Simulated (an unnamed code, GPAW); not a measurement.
# ZnF2 (model structure): what the settings do to the optical spectrum

Settings are changed, step by step, from a base run on ZnF2 (model structure). The cell was made here by substitution or stacking, whether or not such a phase is known. The cell is first relaxed with the unnamed code.

Calculated with GPAW 26.7.0; DFT, RPBE, plane-wave PAW (GPAW data sets), scalar-relativistic, RPA, optical limit.

## 1. Starting point

The cell holds 3 atoms: 1 Zn and 2 F. Its edges and angles: a = 2.781 Å, b = 2.781 Å, c = 27.809 Å, α = 90.0°, β = 90.0°, γ = 90.0°. All Cl replaced by F in a single layer of ZnCl2. Vacuum lies along c. The height across the vacuum is the one that the program set for its solve, not the one typed.

## 2. Relaxation

The structure was built or cut out here, so it is relaxed before any spectrum is computed.

This step: DFT, RPBE, plane-wave PAW, default files, scalar-relativistic, relaxation (unnamed code).

File input.yaml:

```yaml
crystal:
  lattice:
    - [2.78067485, 0.0, 0.0]
    - [0.0, 2.78067485, 0.0]
    - [0.0, 0.0, 18.6675]
  atoms:
    - { symbol: Zn, position: [0.0, 0.0, 0.5] }
    - { symbol: F, position: [0.5, 0.0, 0.55369536] }
    - { symbol: F, position: [0.0, 0.5, 0.44630464] }
  periodic: [true, true, false]
kpoints:
  mp_grid: { grid: [8, 8, 1] }
scf:
  occupations: { method: fermi_dirac, width: 0.05 }
hamiltonian:
  xc: rpbe
output:
  forces: true
  stress: true
  write_density: true
  write_potential: true
  elf: true
  volumetric_format: npy
relax:
  f_tol: 0.02
  max_steps: 50
  cell: {}
```

The run is started by

```sh
> dft run input.yaml --threads 1 --pin off --max-ram 4096MiB --backend cpu --events-out ev --progress --plain --runs-dir out
```

Numbers of over 12 decimals in the logs are rounded to 6 here.

Output:

```text
[...]
--- Relaxed structure (12 steps of the walk, 12 accepted, 4 SCFs on fresh bases) ---
  F+E_penalty+E_count = -4946.46252329 eV   max|allowed force component| = 6.221e-4 eV/Å   (the final SCF, on the basis selected at the relaxed cell)
  cell:  # Å, volume = 334.1795 Å³
    - [3.466521, 0, 0]
    - [0, 3.466521, 0.0]
    - [0, 0.0, 27.809433]
  atoms:
    - { symbol: Zn, position: [0, 0, 0.335633] }
    - { symbol: F, position: [0.500000, 0, 0.368498] }
    - { symbol: F, position: [0, 0.500000, 0.302767] }
[key lines of the parts left out:]
SCF converged after 8 iterations
Free energy (F): -4946.462523 eV
Fermi energy:    -6.325505 eV
P = ½ c Tr σ = 0.0123 N/m
```

Run time: 1.8 min. Hardware: 1 thread of Arm Neoverse V1, shared host; peak memory 0.46 GiB.

With the open boundary the program solves in a cell lengthened to 27.8 Å along the normal; volumes below are of that cell.

Step by step:

| step | energy less that of the first step (eV) | largest force component (eV/Å) | volume (Å³) |
| --- | --- | --- | --- |
| 1 | 0.0000 | 5.6670 | 215.03 |
| 2 | -1.4344 | 2.7459 | 237.01 |
| 3 | -2.0482 | 0.8965 | 259.53 |
| 4 | -2.1331 | 0.2161 | 272.00 |
| 5 | -2.1370 | 0.0762 | 272.28 |
| 6 | -2.1386 | 0.0014 | 271.04 |
| 7* | -2.3380 | 0.0374 | 271.04 |
| 8 | -2.4463 | 0.0107 | 292.19 |
| 9 | -2.4647 | 0.0626 | 317.13 |
| 10 | -2.4688 | 0.0148 | 314.71 |
| 11* | -2.5411 | 0.0027 | 314.71 |
| 12 | -2.5492 | 0.0012 | 325.20 |
| 13 | -2.5466 | 0.0021 | 332.36 |
| 14* | -2.5598 | 0.0008 | 332.36 |
| 15 | -2.5590 | 0.0009 | 334.18 |
| 16* | -2.5601 | 0.0006 | 334.18 |

Relaxation steps marked * repeat the geometry before them on a plane-wave basis chosen anew for their cell, so energy and pressure can jump there.

The run keeps the 8 symmetry operations that it works with, so distortions that break them were not tested.

| cell as run | before | after | change |
| --- | --- | --- | --- |
| a (Å) | 2.781 | 3.467 | +24.7 % |
| b (Å) | 2.781 | 3.467 | +24.7 % |

The atoms that moved most (Å, along periodic axes as changes of fractional coordinates times the final cell, across vacuum about the mean position):

| atom | dx | dy | dz | length |
| --- | --- | --- | --- | --- |
| F3 | 0.000 | 0.000 | 0.088 | 0.088 |
| F2 | 0.000 | 0.000 | -0.088 | 0.088 |

Final coordinates:

```cif
data_structure
_symmetry_space_group_name_H-M 'P 1'
_symmetry_Int_Tables_number 1
_cell_length_a 3.4665
_cell_length_b 3.4665
_cell_length_c 27.8094
_cell_angle_alpha 90.000
_cell_angle_beta 90.000
_cell_angle_gamma 90.000
_cell_volume 334.18
loop_
_atom_site_label
_atom_site_type_symbol
_atom_site_fract_x
_atom_site_fract_y
_atom_site_fract_z
_atom_site_occupancy
Zn1 Zn 0.00000 0.00000 0.33563 1
F2 F 0.50000 0.00000 0.36850 1
F3 F 0.00000 0.50000 0.30277 1
```

The relaxation ends with a largest force component of 6.2e-4 eV/Å.

## 3. Ground state

First the ground state: is it a metal or has it a gap?

This step: DFT, RPBE, plane-wave PAW (GPAW data sets), scalar-relativistic, ground state (GPAW 26.7.0).

The cell differs from the one that the last finished run ended in (c 27.809 → 18.668 Å).

File gs.py:

```python
from ase import Atoms
from ase.dft.bandgap import bandgap
from gpaw import GPAW, PW, FermiDirac

atoms = Atoms(['Zn', 'F', 'F'],
              cell=[[3.466521108600, 0.000000000000, 0.000000000000],
                    [0.000000000000, 3.466521108600, 0.000000000000],
                    [0.000000000000, 0.000000000000, 18.667500000000]],
              scaled_positions=[[1.000000000000, 1.000000000000, 0.500000000000],
                                [0.500000000000, 0.000000000000, 0.548960222800],
                                [1.000000000000, 0.500000000000, 0.451039777200]],
              pbc=[True, True, False])
atoms.calc = GPAW(mode=PW(500), xc='RPBE', kpts={'size': (7, 7, 1), 'gamma': True},
                  occupations=FermiDirac(0.05), maxiter=150, txt='gs.txt')
print('energy (eV)', atoms.get_potential_energy())
print('Fermi level (eV)', atoms.calc.get_fermi_level())
print('valence electrons', atoms.calc.get_number_of_electrons())
print('gap (eV)', bandgap(atoms.calc, output=None)[0])
print('direct gap (eV)', bandgap(atoms.calc, direct=True, output=None)[0])
atoms.calc.write('gs.gpw')
```

The run is started by

```sh
> OMP_NUM_THREADS=1 python gs.py
```

Output:

```text
__  _  _
 | _ |_)|_||  |
 |__||  | ||/\| - 26.7.0

Versions:
  Python: 3.12.14
  ASE:    3.29.0
  Numpy:  2.5.5
  Scipy:  1.18.1
  Libxc:  7.0.0

Input parameters:
  mode=PW(ecut=500.0),
  kpts=MonkhorstPack(size=(7, 7, 1), gamma=True),
  maxiter=150,
  occupations=Occupations(name='fermi-dirac', width=0.05, fixmagmom=False),
  xc=XC(name='RPBE')

Diagonalizing LCAO Hamiltonian
Converting LCAO to pw mode
   .--------.
[...]
|         15 |         1.247 |     0.000 |
|         16 |         1.956 |     0.000 |

Gap: 4.460 eV
Transition (v -> c):
  (s=0, k=2, n=12, [0.14, 0.14, 0.00]) -> (s=0, k=0, n=13, [0.00, 0.00, 0.00])
Direct/indirect transitions are different
Direct gap: 4.575 eV
Transition at: (s=0, k=0, n=12, [0.00, 0.00, 0.00])
vacuum-level: 1.466  # V

--- standard output ---
energy (eV) -10.344824
Fermi level (eV) -5.048497
valence electrons 26.0
gap (eV) 4.459904
direct gap (eV) 4.574571
[key lines of the parts left out:]
Converged in 11 steps
Free energy:     -10.344824
dipole moment: (-16.679630, -16.679630, 0.000003)  # |e|*Ang
```

Read-outs, printed or worked out from the files:

| Property | Result |
| --- | --- |
| energy | -10.34 eV |
| Fermi energy | -5.048 eV |
| gap on the k-mesh | 4.460 eV |
| direct gap on the mesh | 4.575 eV |
| electrons | 26 |

There is a gap, 4.46 eV on this mesh (points off the mesh can give less), so no carriers' term is needed.

## 4. Bands for the response

At the fixed density, many empty bands are solved on the mesh of the response, since the spectrum sums over them.

This step: DFT, RPBE, plane-wave PAW (GPAW data sets), scalar-relativistic, bands at fixed density (GPAW 26.7.0).

File nscf.py:

```python
from ase.dft.bandgap import bandgap
from gpaw import GPAW, FermiDirac

calc = GPAW('gs.gpw').fixed_density(kpts={'size': (18, 18, 1), 'gamma': True}, nbands=57, convergence={'bands': 51},
                                    occupations=FermiDirac(0.001), txt='nscf.txt')
print('gap (eV)', bandgap(calc, output=None)[0])
print('direct gap (eV)', bandgap(calc, direct=True, output=None)[0])
print('top band over the Fermi level (eV)', min(calc.get_eigenvalues(kpt=k)[50] for k in range(len(calc.get_ibz_k_points()))) - calc.get_fermi_level())
calc.write('full.gpw', mode='all')
```

The run is started by

```sh
> OMP_NUM_THREADS=1 python nscf.py
```

Output:

```text
Diagonalizing LCAO Hamiltonian
Converting LCAO to pw mode
convergence criteria:
- Maximum integral of absolute [eigenst]ate change: 4e-08 eV^2 / valence electron
maximum number of iterations: 150

SCF iterations
|iter     |      energy | eigst |  dens |
|iter:   1||             | +3.88 |       |
|iter:   2||             | +2.71 |       |
|iter:   3||             | +1.92 |       |
[...]
|iter:  14||             | -6.18 |       |
|iter:  15||             | -6.81 |       |
|iter:  16||             | -7.50c|       |
SCF steps: 16
  __  _  _
 | _ |_)|_||  |
 |__||  | ||/\| - 26.7.0

Versions:
  Python: 3.12.14
  ASE:    3.29.0
  Numpy:  2.5.5
  Scipy:  1.18.1
  Libxc:  7.0.0

Input parameters:
  mode=PW(ecut=500.0),
  convergence={'bands': 51},
  gpts=array([18, 18, 98]),
  kpts=MonkhorstPack(size=(18, 18, 1), gamma=True),
  maxiter=150,
  nbands=57,
  occupations=Occupations(name='fermi-dirac', width=0.001, fixmagmom=False),
  parallel={},
  xc=XC(name='RPBE')

--- standard output ---
gap (eV) 4.462205
direct gap (eV) 4.574571
top band over the Fermi level (eV) 20.736161
```

This step gave:

* gap on the k-mesh: 4.462 eV

## 5. Dielectric function, RPA

Transitions between filled and empty bands, summed over the zone, give the optical response, so mesh, band count and broadening shape it.

The induced potential is part of this response.

This step: DFT, RPBE, plane-wave PAW (GPAW data sets), scalar-relativistic, RPA, optical limit (GPAW 26.7.0).

File df.py:

```python
from gpaw.response.df import DielectricFunction

df = DielectricFunction('full.gpw', frequencies={'type': 'nonlinear', 'domega0': 0.03, 'omega2': 8},
                        ecut=50,
                        eta=0.05,
                        nbands=51,
                        truncation='2D',
                        txt='df.txt')
for direction in ['x', 'z']:
    df.get_polarizability(xc='RPA', direction=direction, filename=f'df_{direction}.csv')
```

The run is started by

```sh
> OMP_NUM_THREADS=1 python df.py
```

Output:

```text
Using integrator: PointIntegrator
NonLinearFrequencyDescriptor(from 0.000 to 45.857 eV, 454 points)
Nonperiodic BCs:  [False False  True]
Using integrator: PointIntegrator
NonLinearFrequencyDescriptor(from 0.000 to 45.857 eV, 454 points)
Nonperiodic BCs:  [False False  True]

Calculating chi0 body with:
    Ground state adapter containing:
    Number of spins: 1
    Number of kpoints: 324
    Number of irreducible kpoints: 55
    Number of completely occupied states: 13
    Number of partially occupied states: 13

    Linear response parametrization:
    q_c: [0.0, 0.0, 0.0]
[...]
Calculating chi0 optical extensions with:
    Ground state adapter containing:
    Number of spins: 1
    Number of kpoints: 324
    Number of irreducible kpoints: 55
    Number of completely occupied states: 13
    Number of partially occupied states: 13

    Linear response parametrization:
    Number of frequency points: 454
    Planewave cutoff: 50.0
    Number of bands: 51
    Number of planewaves: 157
    Broadening (eta): 0.05
Integrating chi0 head and wings.

Symmetries of q_c:
    Direct symmetries (Uq -> q): 8
    Indirect symmetries (TUq -> q): 8
In total 16 allowed symmetries.

55 groups of equivalent kpoints. 83.024691% reduction.

Integral kind: spectral function wings
```

Read-outs, printed or worked out from the files:

* static polarisability along x: 0.3457 Å

The absorbance of the free sheet, E ∥ x has structure finer than the step of the table below, so its rows give means over 0.5 eV, whole bins alone (the curve runs from 0 to 15.0 eV). Peaks (eV: height): 7.50: 1.84, 7.79: 2.22, 9.09: 2.53, 10.31: 2.56, 11.03: 3.90, 14.40: 3.82, 14.87: 4.04.

Sum at mesh points, not converged in k; values under the direct gap are tails of Lorentzian lines. Table of absorbance of the free sheet, E ∥ x by photon energy; means over each step:

photon energy (eV), absorbance of the free sheet, E ∥ x (%) and a bar:
```
      1.0       0.00 
      1.5       0.00 
      2.0       0.00 
      2.5       0.00 
      3.0       0.01 
      3.5       0.01 
      4.0       0.02 
      4.5       0.36 ###
      5.0       1.26 ###########
      5.5       1.15 ##########
      6.0       1.05 #########
      6.5       1.06 #########
      7.0       1.12 ##########
      7.5       1.40 ############
      8.0       1.64 ##############
      8.5       1.45 #############
      9.0       2.32 ####################
      9.5       2.22 ###################
     10.0       2.07 ##################
     10.5       2.41 #####################
     11.0       3.40 #############################
     11.5       3.21 ############################
     12.0       2.80 ########################
     12.5       2.87 #########################
     13.0       2.89 #########################
     13.5       2.70 #######################
     14.0       2.87 #########################
     14.5       3.48 ##############################
```

## 6. Local-field cutoff, 20 eV

Local fields come from the short-wavelength part of the response; the cutoff sets how many plane waves describe it.

File df.py:

```python
from gpaw.response.df import DielectricFunction

df = DielectricFunction('full.gpw', frequencies={'type': 'nonlinear', 'domega0': 0.03, 'omega2': 8},
                        ecut=20,
                        eta=0.05,
                        nbands=51,
                        truncation='2D',
                        txt='df.txt')
for direction in ['z']:
    df.get_polarizability(xc='RPA', direction=direction, filename=f'df_{direction}.csv')
```

The run is started by

```sh
> OMP_NUM_THREADS=1 python df.py
```

Output:

```text
Using integrator: PointIntegrator
NonLinearFrequencyDescriptor(from 0.000 to 45.857 eV, 454 points)
Nonperiodic BCs:  [False False  True]
Using integrator: PointIntegrator
NonLinearFrequencyDescriptor(from 0.000 to 45.857 eV, 454 points)
Nonperiodic BCs:  [False False  True]

Calculating chi0 body with:
    Ground state adapter containing:
    Number of spins: 1
    Number of kpoints: 324
    Number of irreducible kpoints: 55
    Number of completely occupied states: 13
    Number of partially occupied states: 13

    Linear response parametrization:
    q_c: [0.0, 0.0, 0.0]
[...]
Calculating chi0 optical extensions with:
    Ground state adapter containing:
    Number of spins: 1
    Number of kpoints: 324
    Number of irreducible kpoints: 55
    Number of completely occupied states: 13
    Number of partially occupied states: 13

    Linear response parametrization:
    Number of frequency points: 454
    Planewave cutoff: 20.0
    Number of bands: 51
    Number of planewaves: 49
    Broadening (eta): 0.05
Integrating chi0 head and wings.

Symmetries of q_c:
    Direct symmetries (Uq -> q): 8
    Indirect symmetries (TUq -> q): 8
In total 16 allowed symmetries.

55 groups of equivalent kpoints. 83.024691% reduction.

Integral kind: spectral function wings
```

The local-field cutoff is low, so local fields may not be converged.

The Im polarisability per area has structure finer than the step of the table below, so its rows give means over 0.25 eV, whole bins alone (the curve runs from 0 to 15.0 eV). Peaks (eV: height): base run 7.210: 0.0713, 7.554: 0.0841, 8.026: 0.0673, 8.516: 0.0602, 12.833: 0.151, 13.254: 0.145, 14.402: 0.134; local-field cutoff, 20 eV 6.710: 0.0538, 7.210: 0.0697, 7.554: 0.0824, 8.026: 0.0647, 8.516: 0.0571, 12.833: 0.152, 13.254: 0.146.

The runs together. Table of Im polarisability per area by photon energy; means over each step:

| photon energy (eV) | base run (Å) | local-field cutoff, 20 eV (Å) |
| --- | --- | --- |
| 0.25 | 2.1e-5 | 2.1e-5 |
| 0.50 | 4.2e-5 | 4.2e-5 |
| 0.75 | 6.3e-5 | 6.3e-5 |
| 1.00 | 8.6e-5 | 8.6e-5 |
| 1.25 | 1.1e-4 | 1.1e-4 |
| 1.50 | 1.3e-4 | 1.3e-4 |
| 1.75 | 1.6e-4 | 1.6e-4 |
| 2.00 | 1.9e-4 | 1.9e-4 |
| 2.25 | 2.3e-4 | 2.3e-4 |
| 2.50 | 2.7e-4 | 2.7e-4 |
| 2.75 | 3.2e-4 | 3.2e-4 |
| 3.00 | 3.8e-4 | 3.8e-4 |
| 3.25 | 4.5e-4 | 4.5e-4 |
| 3.50 | 5.6e-4 | 5.6e-4 |
| 3.75 | 7.3e-4 | 7.3e-4 |
| 4.00 | 0.00103 | 0.00103 |
| 4.25 | 0.00181 | 0.00180 |
| 4.50 | 0.00942 | 0.00942 |
| 4.75 | 0.0282 | 0.0281 |
| 5.00 | 0.0328 | 0.0326 |
| 5.25 | 0.0315 | 0.0312 |
| 5.50 | 0.0398 | 0.0393 |
| 5.75 | 0.0338 | 0.0336 |
| 6.00 | 0.0367 | 0.0361 |
| 6.25 | 0.0406 | 0.0403 |
| 6.50 | 0.0340 | 0.0336 |
| 6.75 | 0.0444 | 0.0438 |
| 7.00 | 0.0428 | 0.0427 |
| 7.25 | 0.0578 | 0.0561 |
| 7.50 | 0.0579 | 0.0563 |
| 7.75 | 0.0382 | 0.0361 |
| 8.00 | 0.0546 | 0.0526 |
| 8.25 | 0.0437 | 0.0423 |
| 8.50 | 0.0528 | 0.0507 |
| 8.75 | 0.0391 | 0.0379 |
| 9.00 | 0.0445 | 0.0433 |
| 9.25 | 0.0370 | 0.0364 |
| 9.50 | 0.0401 | 0.0393 |
| 9.75 | 0.0322 | 0.0315 |
| 10.00 | 0.0319 | 0.0311 |
| 10.25 | 0.0276 | 0.0270 |
| 10.50 | 0.0306 | 0.0307 |
| 10.75 | 0.0296 | 0.0307 |
| 11.00 | 0.0320 | 0.0331 |
| 11.25 | 0.0373 | 0.0382 |
| 11.50 | 0.0440 | 0.0443 |
| 11.75 | 0.0707 | 0.0704 |
| 12.00 | 0.0820 | 0.0819 |
| 12.25 | 0.0863 | 0.0870 |
| 12.50 | 0.0972 | 0.0992 |
| 12.75 | 0.134 | 0.136 |
| 13.00 | 0.131 | 0.131 |
| 13.25 | 0.136 | 0.137 |
| 13.50 | 0.122 | 0.124 |
| 13.75 | 0.129 | 0.131 |
| 14.00 | 0.130 | 0.132 |
| 14.25 | 0.124 | 0.126 |
| 14.50 | 0.123 | 0.124 |
| 14.75 | 0.124 | 0.124 |

## 7. Broadening, 0.3 eV

Only the lines' width or shape changes, not the transitions.

File df.py:

```python
from gpaw.response.df import DielectricFunction

df = DielectricFunction('full.gpw', frequencies={'type': 'nonlinear', 'domega0': 0.03, 'omega2': 8},
                        ecut=50,
                        eta=0.3,
                        nbands=51,
                        truncation='2D',
                        txt='df.txt')
for direction in ['x']:
    df.get_polarizability(xc='RPA', direction=direction, filename=f'df_{direction}.csv')
```

The run is started by

```sh
> OMP_NUM_THREADS=1 python df.py
```

Output:

```text
Using integrator: PointIntegrator
NonLinearFrequencyDescriptor(from 0.000 to 45.857 eV, 454 points)
Nonperiodic BCs:  [False False  True]
Using integrator: PointIntegrator
NonLinearFrequencyDescriptor(from 0.000 to 45.857 eV, 454 points)
Nonperiodic BCs:  [False False  True]

Calculating chi0 body with:
    Ground state adapter containing:
    Number of spins: 1
    Number of kpoints: 324
    Number of irreducible kpoints: 55
    Number of completely occupied states: 13
    Number of partially occupied states: 13

    Linear response parametrization:
    q_c: [0.0, 0.0, 0.0]
[...]
Calculating chi0 optical extensions with:
    Ground state adapter containing:
    Number of spins: 1
    Number of kpoints: 324
    Number of irreducible kpoints: 55
    Number of completely occupied states: 13
    Number of partially occupied states: 13

    Linear response parametrization:
    Number of frequency points: 454
    Planewave cutoff: 50.0
    Number of bands: 51
    Number of planewaves: 157
    Broadening (eta): 0.3
Integrating chi0 head and wings.

Symmetries of q_c:
    Direct symmetries (Uq -> q): 8
    Indirect symmetries (TUq -> q): 8
In total 16 allowed symmetries.

55 groups of equivalent kpoints. 83.024691% reduction.

Integral kind: spectral function wings
```

Numbers from this step:

- static polarisability along x: 0.3453 Å

The absorbance of the free sheet has structure finer than the step of the table below, so its rows give means over 0.5 eV, whole bins alone (the curve runs from 0 to 15.0 eV). Peaks (eV: height): base run 7.50: 1.84, 7.79: 2.22, 9.09: 2.53, 10.31: 2.56, 11.03: 3.90, 14.40: 3.82, 14.87: 4.04.

The runs together. Table of absorbance of the free sheet by photon energy; means over each step:

| photon energy (eV) | base run (%) | broadening, 0.3 eV (%) |
| --- | --- | --- |
| 0.5 | 8.7e-5 | 5.2e-4 |
| 1.0 | 3.4e-4 | 0.00203 |
| 1.5 | 8.1e-4 | 0.00483 |
| 2.0 | 0.00159 | 0.00949 |
| 2.5 | 0.00290 | 0.0172 |
| 3.0 | 0.00521 | 0.0308 |
| 3.5 | 0.0100 | 0.0582 |
| 4.0 | 0.0246 | 0.132 |
| 4.5 | 0.355 | 0.442 |
| 5.0 | 1.26 | 0.934 |
| 5.5 | 1.15 | 1.03 |
| 6.0 | 1.05 | 1.03 |
| 6.5 | 1.06 | 1.06 |
| 7.0 | 1.12 | 1.15 |
| 7.5 | 1.40 | 1.38 |
| 8.0 | 1.64 | 1.53 |
| 8.5 | 1.45 | 1.61 |
| 9.0 | 2.32 | 2.03 |
| 9.5 | 2.22 | 2.14 |
| 10.0 | 2.07 | 2.17 |
| 10.5 | 2.41 | 2.44 |
| 11.0 | 3.40 | 2.97 |
| 11.5 | 3.21 | 3.00 |
| 12.0 | 2.80 | 2.84 |
| 12.5 | 2.87 | 2.82 |
| 13.0 | 2.89 | 2.80 |
| 13.5 | 2.70 | 2.79 |
| 14.0 | 2.87 | 2.98 |
| 14.5 | 3.48 | 3.35 |

The static polarisability hardly moves (0.3457 to 0.3453 Å).

[end of part 1 of 2]

[Machine, clock and banner lines and Python warnings are left out of the logs.]

[Logs are printed without paths, hosts, clocks, repeated set-up lines and the standing remarks that a program may print on its own settings, such as how far it seeks lower states.]

[Hosts, paths, dates, database ids (printed as entryN), source tags and the programs' standing remarks are cut or masked in the printed files.]
